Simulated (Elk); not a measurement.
# K2MnF4: spin-resolved bands and density of states

Aim: the bands and densities of states of K2MnF4 in the lowest state of several starts.

Main program and level: Elk 11.2.3 (patched build); PBE with U = 4.00 eV on Mn d; all-electron APW+lo, Dirac cores, scalar-relativistic bands.

**1. The starting structure**

It takes space group I4/mmm (No. 139, tetragonal). The conventional cell has a = 4.155 Å, b = 4.155 Å, c = 13.205 Å, α = 90.00°, β = 90.00°, γ = 90.00°. K has 9 F at 2.57 to 2.94 Å nearest. Mn has 6 F at 2.08 to 2.11 Å nearest. F has 1 Mn at 2.11 Å and 5 K at 2.57 to 2.94 Å nearest. F has 2 Mn at 2.08 Å and 4 K at 2.83 Å nearest. Farther neighbours and most contacts between anions are not listed.

As a file:

```cif
data_structure
_symmetry_space_group_name_H-M 'P 1'
_symmetry_Int_Tables_number 1
_cell_length_a 7.2267
_cell_length_b 7.2267
_cell_length_c 7.2267
_cell_angle_alpha 146.590
_cell_angle_beta 146.590
_cell_angle_gamma 47.971
_cell_volume 113.96
loop_
_atom_site_label
_atom_site_type_symbol
_atom_site_fract_x
_atom_site_fract_y
_atom_site_fract_z
_atom_site_occupancy
K1 K 0.35460 0.35460 0.00000 1
K2 K 0.64540 0.64540 0.00000 1
Mn3 Mn 0.00000 0.00000 0.00000 1
F4 F 0.15976 0.15976 0.00000 1
F5 F 0.84024 0.84024 0.00000 1
F6 F 0.50000 0.00000 0.50000 1
F7 F 0.00000 0.50000 0.50000 1
```

The cell comes from a database of computed structures and need not be the stable phase.

**2. Ground-state run**

Bands and densities of states are read from a converged potential, so the magnetic state comes first.

This is the lowest of the starts that converged (ferro +).

The last three numbers of an atom's line are a seed field in its sphere. It points against the wanted moment and shrinks by the factor reducebf each loop.

File elk.in:

```
tasks
  0

xctype
  20

rgkmax
  7.0

nempty
  8

swidth
  0.001837

reducebf
  0.6

epsengy
  1e-05

maxscl
  100

lmaxi
  3

lmaxo
  10

lmaxapw
  10

spinpol
  .true.

sppath
  './'

avec
  -3.92545719638 3.92545719638 12.47713243383
  3.92545719638 -3.92545719638 12.47713243383
  3.92545719638 3.92545719638 -12.47713243383

atoms
  3
  'K.in'
  2
  0.3545995600 0.3545995600 0.0000000000   0.000000 0.000000 0.000000
  0.6454004400 0.6454004400 0.0000000000   0.000000 0.000000 0.000000
  'Mn.in'
  1
  0.0000000000 0.0000000000 0.0000000000   0.000000 0.000000 -0.450000
  'F.in'
  4
  0.1597634600 0.1597634600 0.0000000000   0.000000 0.000000 0.000000
  0.8402365400 0.8402365400 0.0000000000   0.000000 0.000000 0.000000
  0.5000000000 0.0000000000 0.5000000000   0.000000 0.000000 0.000000
  0.0000000000 0.5000000000 0.5000000000   0.000000 0.000000 0.000000

ngridk
  8 8 8

dft+u
  1 1
  2 2 0.146997 0.000000
```

Command:

```
$ OMP_NUM_THREADS=4 elk
```

Numbers of over 12 decimals in the logs are rounded to 6 here.

Log:

```text
Warning(init1): few empty states an atom for a second variation :    8.000000000
 they are its basis, with spin, DFT+U, afieldc (12 by default), in Hartree-Fock and RDMFT; 30 and more for pressures

--- INFO.OUT ---
┌─────────────────────────┐
│ Elk code version 11.2.3 │
└─────────────────────────┘

All units are atomic (Hartree, Bohr, etc.)

┌─────────────────────────────────────────────────┐
│ Ground-state run starting from atomic densities │
└─────────────────────────────────────────────────┘

Lattice vectors :
  -3.925457196       3.925457196       12.47713243
   3.925457196      -3.925457196       12.47713243
   3.925457196       3.925457196      -12.47713243

Species : 1 (K)
 parameters loaded from : K.in
 name : potassium
 nuclear charge    :   -19.00000000
 electronic charge :    19.00000000
 atomic mass :    71271.84090
 muffin-tin radius :    2.400000000
 number of radial points in muffin-tin :    993
 inner part over the whole radius :   0.9891652203E-02
 number on inner part of muffin-tin    :    697
 approximate nuclear radius :   0.6514746337E-04
 number of mesh points to nuclear radius :    319
 atomic positions (lattice), magnetic fields (Cartesian) :
  1 :   0.35459956  0.35459956  0.00000000    0.00000000  0.00000000  0.00000000
  2 :  -0.35459956 -0.35459956  0.00000000    0.00000000  0.00000000  0.00000000

Species : 2 (Mn)
 parameters loaded from : Mn.in
 name : manganese
 nuclear charge    :   -25.00000000
 electronic charge :    25.00000000
 atomic mass :    100145.9370
 muffin-tin radius :    2.113885743
 number of radial points in muffin-tin :    993
 inner part over the whole radius :   0.9861367131E-02
 number on inner part of muffin-tin    :    697
 approximate nuclear radius :   0.7074591925E-04
 number of mesh points to nuclear radius :    333
 atomic positions (lattice), magnetic fields (Cartesian) :
  1 :   0.00000000  0.00000000  0.00000000    0.00000000  0.00000000 -0.45000000

Species : 3 (F)
 parameters loaded from : F.in
 name : fluorine
 nuclear charge    :   -9.000000000
 electronic charge :    9.000000000
 atomic mass :    34631.97045
 muffin-tin radius :    1.761571453
 number of radial points in muffin-tin :    593
 inner part over the whole radius :   0.9843005255E-02
 number on inner part of muffin-tin    :    408
 approximate nuclear radius :   0.5278478738E-04
 number of mesh points to nuclear radius :    176
 atomic positions (lattice), magnetic fields (Cartesian) :
  1 :   0.15976346  0.15976346  0.00000000    0.00000000  0.00000000  0.00000000
  2 :  -0.15976346 -0.15976346  0.00000000    0.00000000  0.00000000  0.00000000
  3 :   0.50000000  0.00000000  0.50000000    0.00000000  0.00000000  0.00000000
  4 :   0.00000000  0.50000000  0.50000000    0.00000000  0.00000000  0.00000000

Total number of atoms per unit cell :    7
Total muffin-tin volume :    246.9689541
 ratio of muffin-tin to unit cell volume :   0.3211345955

Spin treatment :
 spin-polarised
 global magnetic field (Cartesian) :    0.000000000       0.000000000       0.000000000
 collinear magnetisation in z-direction

Number of Bravais lattice symmetries :   16
Number of crystal symmetries         :   16
Crystal has inversion symmetry
Real symmetric eigensolver will be used

k-point grid :      8     8     8
k-point offset :    0.000000000       0.000000000       0.000000000
k-point set is reduced with full crystal symmetry group
Total number of k-points :       59

Muffin-tin radius times maximum |G+k| :    7.000000000
 using average radius
Maximum |G+k| for APW functions       :    3.509985519
Maximum (1/2)|G+k|²                   :    6.159999172
Maximum |G| for potential and density :    12.00000000
Constant for pseudocharge density :    7
 order of it for each species :   14  14  14
 order of it for pair densities of each species (exact exchange by exxq0 0: 18) :   14  11   6
Radial integration step length :    1

G-vector grid sizes :     54    54    54
Number of G-vectors :    22339

Maximum angular momentum used for
 APW functions            :   10
 outer part of muffin-tin :   10
 inner part of muffin-tin :    3

Number of empty states         :     56
Total number of valence states :    174
Total number of core states    :     38

Third-order local-orbitals added for an l without core states : T
Total number of local-orbitals :     83

Exchange-correlation functional :     20     0     0
 Perdew-Burke-Ernzerhof, Phys. Rev. Lett. 77, 3865 (1996)
 gradient requirement :    1
 generalised gradient approximation (GGA)

DFT+U calculation
 fully localised limit (FLL)
 see Phys. Rev. B 52, R5467 (1995)
 species : 2 (Mn), l = 2, U =   0.14699700, J =   0.00000000

Smearing type :    3
 Fermi-Dirac
Smearing width :   0.1837000000E-02
Effective electronic temperature (K) :    580.0787206

Mixing type :    3
 Broyden mixing, J. Phys. A: Math. Gen. 17, L317 (1984)

Kohn-Sham potential initialised from atomic data

┌──────────────────────────────┐
│ Self-consistent loop started │
└──────────────────────────────┘

┌─────────────────┐
│ Loop number : 1 │
└─────────────────┘

Energies :
 Fermi                       :     0.14624780981985E-01
 sum of occupied eigenvalues :     -1584.9853471536
 electron kinetic            :      2790.7975172795
 core electron kinetic       :      2495.1109552235
 Coulomb                     :     -5392.4655939199
 Coulomb potential           :     -4149.6428934024
 nuclear-nuclear             :     -423.45771148281
 electron-nuclear            :     -5800.6317150437
 Hartree                     :      831.62383260663
 Madelung                    :     -3317.6441472187
 xc potential                :     -225.91868237929
 xc effective B-field        :    -0.394063
 external B-field            :      0.000000
 exchange                    :     -158.02552585495
 correlation                 :     -3.861662
 DFT+U                       :     0.305376
 electron entropic           :    -0.20702485728406E-03
 total energy                :     -2763.2500960561
 (external B-field energy excluded from total)

Density of states at Fermi energy :    16.55918820
 (states/Hartree/unit cell)

Estimated indirect band gap :   0.3822657339E-02
 from k-point 27 to k-point 54
Estimated direct band gap   :   0.2213091731E-01
 at k-point 31

Charges :
 core                        :    38.00000000
 valence                     :    61.00000000
 interstitial                :    5.732992804
 muffin-tins (core leakage)
  species : 1 (K)
   atom 1                    :    17.52868133     ( -0.1022811311E-06)
   atom 2                    :    17.52868133     ( -0.1022811311E-06)
  species : 2 (Mn)
   atom 1                    :    22.96123586     ( -0.2172921310E-06)
  species : 3 (F)
   atom 1                    :    8.828795761     ( -0.2846835603E-06)
   atom 2                    :    8.828795761     ( -0.2846835603E-06)
   atom 3                    :    8.795408579     ( -0.2846798175E-06)
   atom 4                    :    8.795408579     ( -0.2846798175E-06)
 total in muffin-tins        :    93.26700720
 total calculated charge     :    99.00001174
 total charge                :    99.00000000
 error                       :   0.1174334170E-04

Moments :
 interstitial                :   0.3276129904
 muffin-tins
  species : 1 (K)
   atom 1                    :   0.2269171775E-02
   atom 2                    :   0.2269171775E-02
  species : 2 (Mn)
   atom 1                    :    4.374813976
  species : 3 (F)
   atom 1                    :   0.4465303740E-01
   atom 2                    :   0.4465303740E-01
   atom 3                    :   0.7990366281E-01
   atom 4                    :   0.7990366281E-01
 total in muffin-tins        :    4.628465720
 total moment                :    4.956078710

[... earlier loops left out ...]

┌──────────────────┐
│ Loop number : 19 │
└──────────────────┘

Energies :
 Fermi                       :     0.128619
 sum of occupied eigenvalues :     -1572.0797955519
 electron kinetic            :      2785.1817723235
 core electron kinetic       :      2494.6515301528
 Coulomb                     :     -5387.1175059661
 Coulomb potential           :     -4148.8320925069
 nuclear-nuclear             :     -423.45771148281
 electron-nuclear            :     -5790.5903127391
 Hartree                     :      826.93051825575
 Madelung                    :     -3312.7014597127
 xc potential                :     -208.01278524251
 xc effective B-field        :    -0.416689
 external B-field            :      0.000000
 exchange                    :     -157.27693207303
 correlation                 :     -3.856631
 DFT+U                       :     0.315695
 electron entropic           :    -0.37590655426772E-11
 total energy                :     -2762.7536023896
 (external B-field energy excluded from total)

Density of states at Fermi energy :   0.5444230059E-07
 (states/Hartree/unit cell)

Estimated indirect band gap :   0.9444612078E-01
 from k-point 45 to k-point 1
Estimated direct band gap   :   0.1521105212
 at k-point 1

Charges :
 core                        :    38.00000000
 valence                     :    61.00000000
 interstitial                :    6.288457982
 muffin-tins (core leakage)
  species : 1 (K)
   atom 1                    :    17.60795237     ( -0.1015958819E-06)
   atom 2                    :    17.60795237     ( -0.1015958819E-06)
  species : 2 (Mn)
   atom 1                    :    23.03172363     ( -0.2172897080E-06)
  species : 3 (F)
   atom 1                    :    8.594568984     ( -0.2846550644E-06)
   atom 2                    :    8.594568984     ( -0.2846550644E-06)
   atom 3                    :    8.637387842     ( -0.2846507545E-06)
   atom 4                    :    8.637387842     ( -0.2846507545E-06)
 total in muffin-tins        :    92.71154202
 total calculated charge     :    99.00001074
 total charge                :    99.00000000
 error                       :   0.1074095768E-04

Moments :
 interstitial                :   0.3097575281
 muffin-tins
  species : 1 (K)
   atom 1                    :   0.6228928790E-03
   atom 2                    :   0.6228928790E-03
  species : 2 (Mn)
   atom 1                    :    4.513278452
  species : 3 (F)
   atom 1                    :   0.3060759610E-01
   atom 2                    :   0.3060759610E-01
   atom 3                    :   0.5725155293E-01
   atom 4                    :   0.5725155293E-01
 total in muffin-tins        :    4.690242536
 total moment                :    5.000000064

┌──────────────────────────────┐
│ Self-consistent loop stopped │
└──────────────────────────────┘

Wrote STATE.OUT
```

Elapsed: 22 min, on 4 threads of Arm Neoverse V2, shared host; peak memory 0.86 GiB.

Spin moment in the muffin-tin sphere by atom:

```
atom  spin moment in the muffin-tin sphere (μB)
  K1                                       0.00
  K2                                       0.00
 Mn3                                       4.51
  F4                                       0.03
  F5                                       0.03
  F6                                       0.06
  F7                                       0.06
```

Read from the output:

| Quantity | Value |
| --- | --- |
| density of states at the Fermi level | 2.00e-9 states/eV/cell |
| moment between the spheres | 0.3098 μB |
| magnetization | 5 μB |
| final state | ferromagnetic |

**3. Bands and density of states**

The potential is kept. Point names follow a standard table for this cell's lattice and can differ from other conventions. The density of states is interpolated from the levels on the mesh (so its value at the Fermi level can differ from the smeared one of the ground-state run), and the bands are solved anew along a path of special points.

elk.in: that of step 2 with these lines changed.

```diff
@@ -1,3 +1,7 @@
 tasks
-  0
+  10
+  20
+  15
+  33
+  73
 
@@ -52,3 +56,3 @@
   1
-  0.0000000000 0.0000000000 0.0000000000   0.000000 0.000000 -0.450000
+  0.0000000000 0.0000000000 0.0000000000   0.000000 0.000000 -0.000450
   'F.in'
@@ -66 +70,22 @@
   2 2 0.146997 0.000000
+
+wplot
+  300 60 1
+  -0.35000 0.25000
+
+plot1d
+  7 84
+  0.00000000 0.00000000 0.00000000
+  0.00000000 0.00000000 0.50000000
+  0.25000000 0.25000000 0.25000000
+  0.00000000 0.50000000 0.00000000
+  0.00000000 0.00000000 0.00000000
+  0.50000000 0.50000000 -0.50000000
+  0.27474520 0.72525480 -0.27474520
+
+plot3d
+  0 0 0
+  1 0 0
+  0 1 0
+  0 0 1
+  37 37 37
```

Command:

```
$ OMP_NUM_THREADS=4 elk
```

Log:

```text
┌─────────────────────────────────┐
│ Elk code version 11.2.3 started │
└─────────────────────────────────┘

Info(readinput): the functional depends on the density's gradient
 muffin-tin radial points multiplied by    2.00000
 (not where nrmtscf is given)

┌───────────────────┐
│ Current task : 10 │
└───────────────────┘
Info(checkmt): changed muffin-tin radius of species 2 (Mn) from   2.4000 to   2.1139
Info(checkmt): changed muffin-tin radius of species 3 (F) from   2.0000 to   1.7616

Info(writedos):
 Total density of states written to TDOS.OUT

 Partial density of states written to PDOS_Sss_Aaaaa.OUT
 for all species and atoms

 Spin-quantisation axis :    0.000000000       0.000000000       1.000000000

 Eigenvalues of a random matrix symmetrised with the site
 symmetries in the Yₗₘ basis written to ELMIREP.OUT for all
 species and atoms. Degenerate eigenvalues correspond to
 irreducible representations of each site symmetry group

 Interstitial density of states written to IDOS.OUT

 Fermi energy is at zero in plots

 DOS units are states/Hartree/unit cell

┌───────────────────┐
│ Current task : 20 │
└───────────────────┘

Info(bandstr):
 Band structure plot written to BAND.OUT

 Fermi energy is at zero in plot

 Vertex location lines written to BANDLINES.OUT

┌───────────────────┐
│ Current task : 15 │
└───────────────────┘

Warning(init1): few empty states an atom for a second variation :    8.000000000
 they are its basis, with spin, DFT+U, afieldc (12 by default), in Hartree-Fock and RDMFT; 30 and more for pressures

Info(writelsj):
 muffin-tin L, S and J expectation values written to LSJ.OUT

┌───────────────────┐
│ Current task : 33 │
└───────────────────┘

Info(rhoplot): 3D density plot written to RHO3D.OUT

┌───────────────────┐
│ Current task : 73 │
└───────────────────┘

Info(vecplot):
 3D magnetisation density written to MAG3D.OUT

┌──────────────────┐
│ Elk code stopped │
└──────────────────┘
```

The job ended after 4.4 min (4 threads; peak memory 1.3 GiB).

The electronic bands at the labelled points (eV, zero at the Fermi level; # counts the bands kept):

| point | up #16 | up #17 | up #18 | up #19 | down #13 | down #14 | down #15 | down #16 |
| --- | --- | --- | --- | --- | --- | --- | --- | --- |
| Γ | -3.43 | -2.52 | 1.62 | 5.08 | 1.92 | 3.25 | 3.54 | 3.54 |
| halfway | -2.14 | -1.94 | 3.31 | 5.38 | 3.51 | 3.76 | 3.77 | 3.81 |
| X | -1.58 | -0.95 | 5.09 | 5.61 | 4.00 | 4.10 | 4.23 | 4.91 |
| halfway | -1.58 | -0.95 | 5.15 | 5.50 | 4.01 | 4.09 | 4.23 | 4.92 |
| P | -1.58 | -0.95 | 5.30 | 5.30 | 4.05 | 4.05 | 4.23 | 4.93 |
| 0.47 of the way | -1.92 | -1.34 | 5.11 | 5.13 | 3.82 | 4.03 | 4.06 | 4.75 |
| N | -3.01 | -1.43 | 4.63 | 4.72 | 3.62 | 3.82 | 4.07 | 4.25 |
| halfway | -3.12 | -1.99 | 2.65 | 5.11 | 2.89 | 3.53 | 3.58 | 3.79 |
| Γ | -3.43 | -2.52 | 1.62 | 5.08 | 1.92 | 3.25 | 3.54 | 3.54 |
| halfway | -3.41 | -2.51 | 2.00 | 4.13 | 2.28 | 3.25 | 3.57 | 3.57 |
| M | -3.39 | -2.51 | 2.93 | 2.97 | 3.00 | 3.25 | 3.33 | 3.60 |
| halfway | -3.16 | -2.04 | 3.50 | 3.54 | 3.49 | 3.54 | 3.61 | 3.80 |
| S | -3.03 | -1.45 | 4.70 | 4.81 | 3.61 | 3.80 | 4.06 | 4.23 |

The density of states has structure finer than the step of the table below, so its rows give means over 0.5 eV, whole bins alone (the curve runs from -9.52 to 6.75 eV). Peaks (eV: height): up -6.37: 7.49, -5.28: 6.70, -4.68: 10.7, -3.32: 7.89; down -6.53: 5.16, -5.39: 7.75, -4.68: 11.8, 3.70: 5.78; K1 p up -6.37: 0.0463, -4.84: 0.0352, 5.33: 0.0425, 6.48: 0.0412; K1 p down -5.82: 0.0378, -5.39: 0.0334, -4.79: 0.0358, 5.50: 0.0326; Mn3 d up -6.37: 1.45, -3.32: 5.63.

The density of states by energy, zero at the Fermi level; means over each step; 7 of 8 lines; values in states/eV/cell:

```csv
energy (eV),up,down,K1 p up,K1 p down,Mn3 d up,Mn3 d down,F4 p up
-9.0,0,0,0,0,0,0,0
-8.5,0.202,0,4.9e-5,0,0.0209,0,7.6e-4
-8.0,1.39,0.0270,0.00105,1.2e-5,0.232,3.4e-4,0.00433
-7.5,1.13,0.890,0.00139,6.8e-4,0.167,0.0145,0.00542
-7.0,1.83,1.10,0.00728,0.00233,0.155,0.0180,0.0198
-6.5,4.85,2.60,0.0272,0.00797,0.839,0.0785,0.634
-6.0,2.46,4.11,0.0148,0.0265,0.265,0.0458,0.192
-5.5,3.03,4.51,0.0109,0.0198,0.183,0.0961,0.446
-5.0,5.36,4.97,0.0178,0.0193,0.191,0.0173,1.69
-4.5,3.75,5.79,0.00752,0.0136,0.0481,0.00961,1.24
-4.0,0.206,0,1.7e-5,0,0.170,0,1.8e-4
-3.5,3.34,0,0.00124,0,2.40,0,0.211
-3.0,3.28,0,0.00175,0,2.46,0,0.115
-2.5,0.701,0,4.1e-4,0,0.503,0,0.0318
-2.0,1.08,0,0.00103,0,0.712,0,0.0854
-1.5,1.24,0,0.00105,0,0.791,0,0.0841
-1.0,0.152,0,1.6e-5,0,0.0980,0,0.00133
-0.5,0,0,0,0,0,0,0
0.0,0,0,0,0,0,0,0
0.5,0,0,0,0,0,0,0
1.0,0,0,0,0,0,0,0
1.5,8.3e-4,0,0,0,0,0,0
2.0,0.0736,0.0168,2.5e-4,4.2e-5,4.2e-5,2.0e-5,7.2e-4
2.5,0.169,0.131,0.00111,7.2e-4,1.9e-4,0.00112,0.00265
3.0,0.260,0.287,0.00249,0.00211,4.4e-4,0.0340,0.00534
3.5,0.369,2.80,0.00451,0.00534,8.2e-4,1.89,0.00906
4.0,0.547,4.23,0.00789,0.00996,0.00149,2.94,0.0156
4.5,0.793,2.21,0.0124,0.0137,0.00248,1.24,0.0242
5.0,1.61,2.44,0.0220,0.0158,0.00443,1.13,0.0467
5.5,2.19,2.69,0.0242,0.0245,0.00566,0.587,0.0609
6.0,0.699,1.25,0.00636,0.0167,0.00156,0.167,0.00639
```

**4. Outcome**

```yaml
state: ferromagnetic
largest_moment: 4.51 μB
```

Right at the Fermi level (the table gives means over its steps) the density of states is 0 states/eV a cell for spin up and 0 for spin down: a gap in both channels. Within the window shown, the centres of the Mn3 d states of the two spins lie 7.6 eV apart, a rough measure of the splitting of the spins, to which the U adds. The state is the lowest of the starts that converged; no opposed start was among them. These are Kohn–Sham levels without spin–orbit coupling.

[Logs and program files are shortened in this print: banners, set-up blocks, solver, clock and traceback lines can be left out without a mark of their own.]

[Logs are printed without paths, hosts, clocks, repeated set-up lines and the standing remarks that a program may print on its own settings, such as how far it seeks lower states.]

[Hosts, paths, dates, database ids (printed as entryN), source tags and the programs' standing remarks are cut or masked in the printed files.]

[Where a cell is said to come from a database of computed structures, the database is the Materials Project.]
